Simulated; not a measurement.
# Bands by layer and vacuum level of the (110) face of zinc-blende SiC (16-atom slab), part 3 of 4

Wanted: the bands by layer, the work function or ionisation potential, and valence spectra of the (110) face of zinc-blende SiC (16-atom slab).

DFT, PBE, plane-wave PAW, scalar-relativistic; PAW set soft_1.

So far, gap on the k-mesh (eV): step 2 (the crystal that the slab is cut from) 1.36.

### Step 4. Bands by layer (continued)

The broadened DOS, unweighted empty DOS by E, zero at the valence-band maximum; read off at these points:

| E (eV) | broadened DOS, unweighted empty DOS (states/eV/cell) |
| --- | --- |
| -0.93 | 0 |
| -0.73 | 0 |
| -0.63 | 0 |
| -0.43 | 1.5e-4 |
| -0.33 | 6.5e-4 |
| -0.13 | 0.00748 |
| -0.03 | 0.0194 |
| 0.07 | 0.0426 |
| 0.17 | 0.0803 |
| 0.37 | 0.196 |
| 0.57 | 0.347 |
| 0.67 | 0.432 |
| 0.87 | 0.603 |
| 0.97 | 0.675 |
| 1.17 | 0.835 |
| 1.37 | 1.20 |
| 1.47 | 1.49 |
| 1.67 | 2.13 |
| 1.87 | 2.61 |
| 1.97 | 2.85 |
| 2.17 | 3.48 |
| 2.27 | 3.75 |
| 2.37 | 3.82 |
| 2.47 | 3.62 |
| 2.67 | 2.78 |
| 2.77 | 2.48 |
| 2.97 | 2.56 |
| 3.17 | 3.12 |
| 3.27 | 3.33 |
| 3.47 | 3.44 |
| 3.57 | 3.42 |
| 3.77 | 3.47 |
| 3.97 | 3.79 |
| 4.07 | 4.07 |
| 4.27 | 4.70 |
| 4.47 | 5.13 |
| 4.57 | 5.30 |
| 4.77 | 5.54 |
| 4.87 | 5.51 |
| 5.07 | 5.14 |

Recipe: projected DOS times atomic cross section and asymmetry factor (linear light, 0° from the polarisation), occupied states only, Fermi edge at 20 K, a Lorentzian width of 0.05 eV growing by 0.05 eV per eV of binding energy, and a resolution of 0.15 eV. Each atom is damped by exp[−depth/(λ cos θ)], θ = 30° from the normal, λ from the universal curve. Curves are cut 10 eV under the photon energy, above any shell that the free atom's threshold puts out of reach, or at the lower edge of the window: 11.2 eV at 21.2 eV, 17.6 eV at 60 eV, 17.6 eV at 900 eV, 17.6 eV at 1486.7 eV and 17.6 eV at 8047.8 eV. Matrix elements of the solid and inelastic losses aren't modelled, nor non-dipole terms, which matter above 3 keV.

Share of each shell in the spectrum's area (%), by photon energy:

| shell | 21.2 eV | 60 eV | 900 eV | 1486.7 eV | 8047.8 eV |
| --- | --- | --- | --- | --- | --- |
| C 2s | 3.6 | 24.4 | 38.7 | 36.1 | 24.5 |
| C 2p | 94.0 | 57.0 | 3.2 | 1.6 | 0.2 |
| Si 3s | 0.9 | 7.7 | 41.7 | 50.7 | 73.0 |
| Si 3p | 1.6 | 10.9 | 16.5 | 11.6 | 2.3 |

Regions along c: top from 15.0 to 21.3 Å, middle from 9.6 to 14.2 Å.

States with weight above 0.08 nearest the zero at X of the zone, within the window kept, -7.7 to 1.8 eV (levels that the program groups as degenerate share a row):

| E (eV) | weight, total | weight, top | weight, middle |
| --- | --- | --- | --- |
| -5.34 | 2.00 | 0.58 | 0.68 |
| -3.95 | 2.00 | 0.46 | 0.81 |
| -2.45 | 2.00 | 0.67 | 0.41 |
| -2.29 | 2.00 | 0.48 | 0.77 |
| -2.25 | 2.00 | 0.55 | 0.82 |
| -2.06 | 2.00 | 0.46 | 0.75 |
| -1.94 | 2.00 | 0.58 | 0.62 |
| -1.72 | 2.00 | 0.22 | 1.21 |
| -1.62 | 2.00 | 0.19 | 1.10 |
| -0.44 | 2.00 | 0.87 | 0.14 |

States with weight above 0.08 nearest the zero at Γ of the zone, within the window kept, -7.7 to 1.8 eV (levels that the program groups as degenerate share a row):

| E (eV) | weight, total | weight, top | weight, middle |
| --- | --- | --- | --- |
| -2.13 | 1.00 | 0.21 | 0.40 |
| -1.56 | 1.00 | 0.18 | 0.55 |
| -1.48 | 1.00 | 0.29 | 0.26 |
| -1.46 | 1.00 | 0.18 | 0.49 |
| -1.03 | 1.00 | 0.35 | 0.28 |
| -0.67 | 1.00 | 0.24 | 0.30 |
| -0.51 | 1.00 | 0.07 | 0.67 |
| -0.43 | 1.00 | 0.39 | 0.14 |
| -0.25 | 1.00 | 0.33 | 0.24 |
| 1.37 | 1.00 | 0.20 | 0.46 |

States with weight above 0.08 nearest the zero at Y of the zone, within the window kept, -7.7 to 1.8 eV (levels that the program groups as degenerate share a row):

| E (eV) | weight, total | weight, top | weight, middle |
| --- | --- | --- | --- |
| -4.84 | 2.00 | 0.64 | 0.54 |
| -4.43 | 2.00 | 0.30 | 1.06 |
| -3.97 | 2.00 | 0.31 | 1.04 |
| -3.74 | 2.00 | 0.28 | 1.18 |
| -3.47 | 2.00 | 0.37 | 0.90 |
| -2.93 | 2.00 | 0.71 | 0.33 |
| -2.31 | 2.00 | 0.52 | 0.74 |
| -0.28 | 2.00 | 0.90 | 0.12 |
| 0.39 | 2.00 | 0.78 | 0.33 |
| 1.78 | 2.00 | 0.30 | 1.05 |

States with weight above 0.08 nearest the zero at S of the zone, within the window kept, -7.7 to 1.8 eV (levels that the program groups as degenerate share a row):

| E (eV) | weight, total | weight, top | weight, middle |
| --- | --- | --- | --- |
| -7.38 | 2.00 | 0.39 | 0.88 |
| -5.24 | 2.00 | 0.28 | 1.12 |
| -4.77 | 2.00 | 0.40 | 0.89 |
| -3.98 | 2.00 | 0.56 | 0.51 |
| -3.50 | 2.00 | 0.60 | 0.54 |
| -2.65 | 2.00 | 0.52 | 0.80 |
| -2.34 | 2.00 | 0.49 | 0.81 |
| -1.73 | 2.00 | 0.35 | 0.98 |
| 0.00 | 2.00 | 0.85 | 0.15 |
| 1.72 | 2.00 | 0.89 | 0.09 |

The largest force component on a free atom is 0.025 eV/Å, so the atoms are at rest for these settings too.

### Step 5. Z+1 stand-in on atom 1

System of this step: Si16C15N. The cell holds 32 atoms: 1 N, 15 C and 16 Si. Its edges and angles: a = 4.358 Å, b = 6.163 Å, c = 23.785 Å, α = 90.0°, β = 90.0°, γ = 90.0°. It derives from SiC. Regions: L1, 4 atoms (2 Si, 1 N and 1 C); L2, 4 atoms (2 Si and 2 C); L3, 4 atoms (2 Si and 2 C); mid, 8 atoms (4 C and 4 Si); rest, 12 atoms (6 C and 6 Si). Vacuum lies along c.

An atom with a screened core hole acts much like the next element, so total energies with that element on different sites give core-level shifts. The cell is repeated 1×2×1 to part the stand-in from its images.

The input, input.yaml:

```yaml
crystal:
  lattice:
    - [4.358, 0.0, 0.0]
    - [0.0, 6.1631427048, 0.0]
    - [0.0, 0.0, 23.7854997334]
  atoms:
    - { symbol: "N", position: [0.7537770226, 0.25, 0.7279481057] }
    - { symbol: C, position: [0.7537770226, 0.75, 0.7279481057] }
    - { symbol: Si, position: [0.9505106106, 0.0, 0.7175617556] }
    - { symbol: Si, position: [0.9505106106, 0.5, 0.7175617556] }
    - { symbol: C, position: [0.2552026424, 0.0, 0.6633283771] }
    - { symbol: C, position: [0.2552026424, 0.5, 0.6633283771] }
    - { symbol: Si, position: [0.5005530604, 0.25, 0.6650019266] }
    - { symbol: Si, position: [0.5005530604, 0.75, 0.6650019266] }
    - { symbol: C, position: [0.746837554, 0.25, 0.597696611] }
    - { symbol: C, position: [0.746837554, 0.75, 0.597696611] }
    - { symbol: Si, position: [0.9977285588, 0.0, 0.5971058951] }
    - { symbol: Si, position: [0.9977285588, 0.5, 0.5971058951] }
    - { symbol: C, position: [0.25, 0.0, 0.53238918] }
    - { symbol: C, position: [0.25, 0.5, 0.53238918] }
    - { symbol: Si, position: [0.5, 0.25, 0.53238918] }
    - { symbol: Si, position: [0.5, 0.75, 0.53238918] }
    - { symbol: Si, position: [1.0, 0.0, 0.46761082] }
    - { symbol: Si, position: [1.0, 0.5, 0.46761082] }
    - { symbol: C, position: [0.75, 0.25, 0.46761082] }
    - { symbol: C, position: [0.75, 0.75, 0.46761082] }
    - { symbol: C, position: [0.246837554, 0.0, 0.402303389] }
    - { symbol: C, position: [0.246837554, 0.5, 0.402303389] }
    - { symbol: Si, position: [0.4977285588, 0.25, 0.4028941049] }
    - { symbol: Si, position: [0.4977285588, 0.75, 0.4028941049] }
    - { symbol: C, position: [0.7552026424, 0.25, 0.3366716229] }
    - { symbol: C, position: [0.7552026424, 0.75, 0.3366716229] }
    - { symbol: Si, position: [1.0005530604, 0.0, 0.3349980734] }
    - { symbol: Si, position: [1.0005530604, 0.5, 0.3349980734] }
    - { symbol: C, position: [0.2537770226, 0.0, 0.2720518943] }
    - { symbol: C, position: [0.2537770226, 0.5, 0.2720518943] }
    - { symbol: Si, position: [0.4505106106, 0.25, 0.2824382444] }
    - { symbol: Si, position: [0.4505106106, 0.75, 0.2824382444] }
kpoints:
  mp_grid: { grid: [10, 6, 1] }
scf:
  occupations: { method: fermi_dirac, width: 0.05 }
  n_extra_bands: 15
hamiltonian:
  xc: pbe
  pseudopotentials: { kind: paw, paw: { folder: soft_1 } }
output:
  forces: true
  write_potential: true
  volumetric_format: []
efield:
  axis: 3
  dipole_correction: true
```

Started as:

```bash
dft run input.yaml --threads 4 --pin off --max-ram 14336MiB --backend cpu --events-out ev --progress --plain --runs-dir out
```

Numbers of over 12 decimals in the logs are rounded to 6 here.

Log:

```text
[...]
Crystal: 32 atoms, lattice volume = 638.854 Å³
Basis set: ecut = 420 eV, 12517 PW (Γ), exchange–correlation on 60×90×320 points (8 copies of the dense FFT grid, shifted against one another)
Bands: 80, of which v1, the nominal top of the filled ones, is band 65 counted from 1 (64 counted from 0)
Symmetry: 2 space group operations
[...]
k-points: 24 of 60 (time reversal used)
[...]
SCF iter   1: F=—  HF=-14351.847860 eV  |F-HF|=—  |Δ(HF+E_count)|=         —  Δρ=1.11e-1  dr2=1.10e2  ethr=3.10e-3  p=-0.000 e·Å  D=-1.02e-7 V/Å  ΔV_dip=0.00 eV  dr2_dipole=3.71e0  V_vac-E_F(+/−)=6.71/6.71 eV  ⟨swp⟩=11.4  Hψ=12999  notcnv=0  defer=25
efield: sawtooth ramp at fractional position 0.9500 (placed from the atoms, in the widest stretch of the axis that holds none; the zero of the levels goes with the place), width 0.1000; the density the first Hamiltonian is built on has a dipole p = -0.000 e·Å; the dipole correction subtracts the counter field D = -1.02e-7 V/Å, which shifts the + side's vacuum level by +0.00 eV against the − side's; the planar-averaged density in the ramp window peaks in size at 1.7e-5 e/Å³
[...]
SCF iter   2: F=—  HF=-14361.415025 eV  |F-HF|=—  |Δ(HF+E_count)|=    9.57e0  Δρ=1.31e-1  dr2=2.34e2  ethr=3.10e-3  p=0.302 e·Å  D=8.56e-2 V/Å  ΔV_dip=-2.04 eV  dr2_dipole=9.60e1  V_vac-E_F(+/−)=1.00/3.04 eV  ⟨swp⟩=15.3  Hψ=10890  notcnv=0  defer=146  recentre
[...]
SCF iter  15: F=-14319.437982 eV  HF=-14319.437982 eV  |F-HF|=7.38e-9  |Δ(HF+E_count)|=   1.66e-8  Δρ=1.16e-6  dr2=1.65e-8  ethr=7.75e-11  p=0.131 e·Å  D=3.70e-2 V/Å  ΔV_dip=-0.88 eV  dr2_dipole=3.40e-10  V_vac-E_F(+/−)=4.04/4.92 eV  ⟨swp⟩=31.7  Hψ=22524  notcnv=0
SCF 1 converged in 15 iterations: F = -14319.437982 eV  dr2 = 1.65e-8
[...]
SCF converged after 15 iterations
Free energy (F): -14319.437982 eV
[...]
Internal energy: -14319.417962 eV  (E = F + TS)
E sigma→0 (E₀):  -14319.427972 eV
Entropy (-TS):   -0.020020 eV (-0.626 meV/atom)
Fermi energy:    3.508954 eV
Dipole field:    D = 0.036993 V/Å  (p = 0.130604 e·Å, saw-weighted, corrected)
Work function:   Φ+ = 4.0424 eV   Φ− = 4.9223 eV
Levels:          The Fermi level and band energies are counted from a zero that moves with the ramp; work functions are not
[...]
--- Forces (eV/Å), atoms counted from 1 ---
  atom   1  N      0.35665580     0.00000000    -1.12884385
  atom   2  C     -0.07806302     0.00000000     0.25383103
  atom   3  Si    -0.28190693    -0.09659917     0.29253270
  atom   4  Si    -0.28190693     0.09659917     0.29253270
  atom   5  C     -0.22403046     0.58067954     0.15391884
  atom   6  C     -0.22403046    -0.58067954     0.15391884
  atom   7  Si     0.43379887     0.00000000    -0.58920036
  atom   8  Si     0.50937348     0.00000000    -0.01570395
  atom   9  C      0.13507599     0.00000000     0.64737428
  atom  10  C     -0.03899851     0.00000000     0.25770348
  atom  11  Si    -0.02447270    -0.00866169    -0.13103073
  atom  12  Si    -0.02447270     0.00866169    -0.13103073
  atom  13  C     -0.00218624     0.00474374     0.34743078
  atom  14  C     -0.00218624    -0.00474374     0.34743078
  atom  15  Si    -0.13489371     0.00000000    -0.10947114
  atom  16  Si     0.00663781     0.00000000    -0.10303391
  atom  17  Si    -0.00120785    -0.02280692    -0.40754432
  atom  18  Si    -0.00120785     0.02280692    -0.40754432
  atom  19  C      0.01043268     0.00000000     0.16915420
  atom  20  C     -0.01630549     0.00000000     0.09340552
  atom  21  C     -0.00801830     0.00340265     0.19126746
  atom  22  C     -0.00801830    -0.00340265     0.19126746
  atom  23  Si    -0.03794810     0.00000000    -0.22635070
  atom  24  Si    -0.01172662     0.00000000    -0.21260778
  atom  25  C     -0.01616882     0.00000000     0.16887131
  atom  26  C     -0.01961034     0.00000000     0.15454138
  atom  27  Si     0.05315861    -0.00151109    -0.12100278
  atom  28  Si     0.05315861     0.00151109    -0.12100278
  atom  29  C      0.03346361    -0.00055828     0.00710745
  atom  30  C      0.03346361     0.00055828     0.00710745
  atom  31  Si    -0.09598375     0.00000000    -0.01277007
  atom  32  Si    -0.09182996     0.00000000    -0.01240179
  max |Σ_I F_I| component: 1.44e-4 eV/Å
--- Band table (eV; the first three rows and the last of 24) ---
  k-point 0: bands = [... 61 lower, 2.1449, 2.4634, 2.4761, 2.6227, 3.1808, 3.5875, 4.0705, 4.2804, ... 11 higher]
  k-point 1: bands = [... 61 lower, 1.7469, 2.3216, 2.4096, 2.7928, 3.6321, 4.0065, 4.1439, 4.5839, ... 11 higher]
  k-point 2: bands = [... 61 lower, 1.4965, 2.1272, 2.2710, 3.3614, 4.3521, 4.4683, 4.6619, 5.0308, ... 11 higher]
  k-point 23: bands = [... 61 lower, 1.9041, 2.6821, 2.6839, 3.8947, 4.2964, 5.0787, 5.0830, 6.6331, ... 11 higher]
```

The job ended after 2.1 min (4 threads of Intel Xeon at 2.50GHz (Skylake/Cascade Lake), shared host; peak memory 1.8 GiB; 7.9 min of CPU time).

This run has no spin polarisation although its electron count is odd.

Numbers from this step:

| Quantity | Value |
| --- | --- |
| free energy | -14319.4380 eV |
| energy at zero smearing | -14319.4280 eV |
| smearing term TS | 0.02002 eV |
| Fermi energy | 3.509 eV |
| symmetry operations | 2 |

### Step 6. Z+1 stand-in on atom 3

A single point: the atoms stay put, and the electrons are solved self-consistently.

System of this step: Si15PC16. The cell holds 32 atoms: 16 C, 1 P and 15 Si. Its edges and angles: a = 4.358 Å, b = 6.163 Å, c = 23.785 Å, α = 90.0°, β = 90.0°, γ = 90.0°. It derives from SiC. Regions: L1, 4 atoms (1 P, 1 Si and 2 C); L2, 4 atoms (2 Si and 2 C); L3, 4 atoms (2 Si and 2 C); mid, 8 atoms (4 C and 4 Si); rest, 12 atoms (6 C and 6 Si). Vacuum lies along c.

The same swap on atom 3.

input.yaml, as its differences from that of step 5:

```diff
@@ -6,5 +6,5 @@
   atoms:
-    - { symbol: "N", position: [0.7537770226, 0.25, 0.7279481057] }
+    - { symbol: C, position: [0.7537770226, 0.25, 0.7279481057] }
     - { symbol: C, position: [0.7537770226, 0.75, 0.7279481057] }
-    - { symbol: Si, position: [0.9505106106, 0.0, 0.7175617556] }
+    - { symbol: P, position: [0.9505106106, 0.0, 0.7175617556] }
     - { symbol: Si, position: [0.9505106106, 0.5, 0.7175617556] }
```

Log:

```text
[...]
Crystal: 32 atoms, lattice volume = 638.854 Å³
Basis set: ecut = 420 eV, 12517 PW (Γ), exchange–correlation on 60×90×320 points (8 copies of the dense FFT grid, shifted against one another)
Bands: 80, of which v1, the nominal top of the filled ones, is band 65 counted from 1 (64 counted from 0)
Symmetry: 2 space group operations
[...]
k-point 0: bands = [... 61 lower, 1.9404, 1.9930, 2.2213, 2.3163, 2.9405, 3.6442, 4.0526, 4.1472, ... 11 higher]
  k-point 1: bands = [... 61 lower, 1.6897, 2.0501, 2.1556, 2.5308, 3.3897, 4.0532, 4.1698, 4.4801, ... 11 higher]
  k-point 2: bands = [... 61 lower, 1.4934, 1.8556, 2.0053, 3.2221, 4.1552, 4.5275, 4.7239, 5.0365, ... 11 higher]
  k-point 23: bands = [... 61 lower, 1.8785, 2.4063, 2.4079, 3.2631, 4.4947, 4.7999, 4.8006, 6.8894, ... 11 higher]
[key lines of the parts left out:]
SCF converged after 15 iterations
Free energy (F): -14304.180058 eV
Fermi energy:    3.048472 eV
Dipole field:    D = 0.001766 V/Å  (p = 0.006236 e·Å, saw-weighted, corrected)
Work function:   Φ+ = 5.0425 eV   Φ− = 5.0845 eV
```

Run time: 1.9 min. Hardware: 4 threads; peak memory 1.8 GiB.

Numbers from this step:

```
free energy             : -14304.1801 eV
energy at zero smearing : -14304.1709 eV
smearing term TS        : 0.01839 eV
Fermi energy            : 3.048 eV
```

### Step 7. Z+1 stand-in on atom 5

System of this step: Si16C15N. The cell holds 32 atoms: 15 C, 16 Si and 1 N. Its edges and angles: a = 4.358 Å, b = 6.163 Å, c = 23.785 Å, α = 90.0°, β = 90.0°, γ = 90.0°. It derives from SiC. Regions: L1, 4 atoms (2 Si and 2 C); L2, 4 atoms (2 Si, 1 N and 1 C); L3, 4 atoms (2 Si and 2 C); mid, 8 atoms (4 C and 4 Si); rest, 12 atoms (6 C and 6 Si). Vacuum lies along c.

The same swap on atom 5.

input.yaml, as its differences from that of step 6:

```diff
@@ -8,5 +8,5 @@
     - { symbol: C, position: [0.7537770226, 0.75, 0.7279481057] }
-    - { symbol: P, position: [0.9505106106, 0.0, 0.7175617556] }
+    - { symbol: Si, position: [0.9505106106, 0.0, 0.7175617556] }
     - { symbol: Si, position: [0.9505106106, 0.5, 0.7175617556] }
-    - { symbol: C, position: [0.2552026424, 0.0, 0.6633283771] }
+    - { symbol: "N", position: [0.2552026424, 0.0, 0.6633283771] }
     - { symbol: C, position: [0.2552026424, 0.5, 0.6633283771] }
```

Log:

```text
[...]
Crystal: 32 atoms, lattice volume = 638.854 Å³
Basis set: ecut = 420 eV, 12517 PW (Γ), exchange–correlation on 60×90×320 points (8 copies of the dense FFT grid, shifted against one another)
Bands: 80, of which v1, the nominal top of the filled ones, is band 65 counted from 1 (64 counted from 0)
Symmetry: 2 space group operations
[...]
k-point 0: bands = [... 61 lower, 2.0124, 2.3507, 2.3917, 2.5095, 3.0752, 3.4465, 3.9493, 4.1004, ... 11 higher]
  k-point 1: bands = [... 61 lower, 1.6162, 2.2383, 2.3085, 2.8311, 3.5272, 3.8356, 4.0331, 4.4640, ... 11 higher]
  k-point 2: bands = [... 61 lower, 1.4018, 2.0419, 2.1785, 3.5903, 4.2807, 4.3302, 4.5845, 4.9658, ... 11 higher]
  k-point 23: bands = [... 61 lower, 1.7963, 2.5995, 2.6045, 4.1412, 4.3817, 5.0003, 5.0019, 6.2054, ... 11 higher]
[key lines of the parts left out:]
SCF converged after 14 iterations
Free energy (F): -14318.634884 eV
Fermi energy:    3.522736 eV
Dipole field:    D = 0.016613 V/Å  (p = 0.058652 e·Å, saw-weighted, corrected)
Work function:   Φ+ = 4.4464 eV   Φ− = 4.8415 eV
```

Wall time 1.8 min (4 threads); peak memory 1.8 GiB; 6.9 min of CPU time.

Numbers from this step:

| Item | Value |
| --- | --- |
| free energy | -14318.6349 eV |
| energy at zero smearing | -14318.6235 eV |
| smearing term TS | 0.02286 eV |
| Fermi energy | 3.523 eV |

### Step 8. Z+1 stand-in on atom 7

System of this step: Si15PC16. The cell holds 32 atoms: 16 C, 15 Si and 1 P. Cell: a = 4.358 Å, b = 6.163 Å, c = 23.785 Å, α = 90.0°, β = 90.0°, γ = 90.0°. It derives from SiC. Regions: L1, 4 atoms (2 Si and 2 C); L2, 4 atoms (1 P, 1 Si and 2 C); L3, 4 atoms (2 Si and 2 C); mid, 8 atoms (4 C and 4 Si); rest, 12 atoms (6 C and 6 Si). Vacuum lies along c.

The same swap on atom 7.

input.yaml, as its differences from that of step 7:

```diff
@@ -10,5 +10,5 @@
     - { symbol: Si, position: [0.9505106106, 0.5, 0.7175617556] }
-    - { symbol: "N", position: [0.2552026424, 0.0, 0.6633283771] }
+    - { symbol: C, position: [0.2552026424, 0.0, 0.6633283771] }
     - { symbol: C, position: [0.2552026424, 0.5, 0.6633283771] }
-    - { symbol: Si, position: [0.5005530604, 0.25, 0.6650019266] }
+    - { symbol: P, position: [0.5005530604, 0.25, 0.6650019266] }
     - { symbol: Si, position: [0.5005530604, 0.75, 0.6650019266] }
```

Log:

```text
[...]
Crystal: 32 atoms, lattice volume = 638.854 Å³
Basis set: ecut = 420 eV, 12517 PW (Γ), exchange–correlation on 60×90×320 points (8 copies of the dense FFT grid, shifted against one another)
Bands: 80, of which v1, the nominal top of the filled ones, is band 65 counted from 1 (64 counted from 0)
Symmetry: 2 space group operations
[...]
k-point 0: bands = [... 61 lower, 2.0613, 2.4122, 2.4445, 2.5831, 3.1184, 3.4784, 3.9013, 4.2026, ... 11 higher]
  k-point 1: bands = [... 61 lower, 1.6752, 2.2934, 2.3636, 2.8750, 3.5713, 3.9444, 4.0182, 4.5758, ... 11 higher]
  k-point 2: bands = [... 61 lower, 1.4477, 2.0970, 2.2330, 3.5873, 4.3792, 4.4568, 4.6187, 5.0494, ... 11 higher]
  k-point 23: bands = [... 61 lower, 1.9079, 2.6524, 2.6547, 3.7990, 4.3921, 5.0454, 5.0544, 6.4169, ... 11 higher]
[key lines of the parts left out:]
SCF converged after 13 iterations
Free energy (F): -14303.363586 eV
Fermi energy:    3.574735 eV
Dipole field:    D = 0.022464 V/Å  (p = 0.079310 e·Å, saw-weighted, corrected)
Work function:   Φ+ = 4.3078 eV   Φ− = 4.8421 eV
```

Wall time 1.7 min (4 threads); peak memory 1.8 GiB.

This step gave:

```yaml
free_energy: -14303.3636 eV
energy_at_zero_smearing: -14303.3499 eV
smearing_term_ts: 0.02731 eV
fermi_energy: 3.575 eV
```

(Continued in part 4 of 4.)

[Logs are printed without paths, hosts, clocks, repeated set-up lines and the standing remarks that a program may print on its own settings, such as how far it seeks lower states.]

[Hosts, paths, dates, database ids (printed as entryN), source tags and the programs' standing remarks are cut or masked in the printed files.]

[Maps of the electrostatic potential energy from the program leave out the sawtooth potential of an applied field or a dipole correction, so their vacuum need not be flat; work functions include it.]
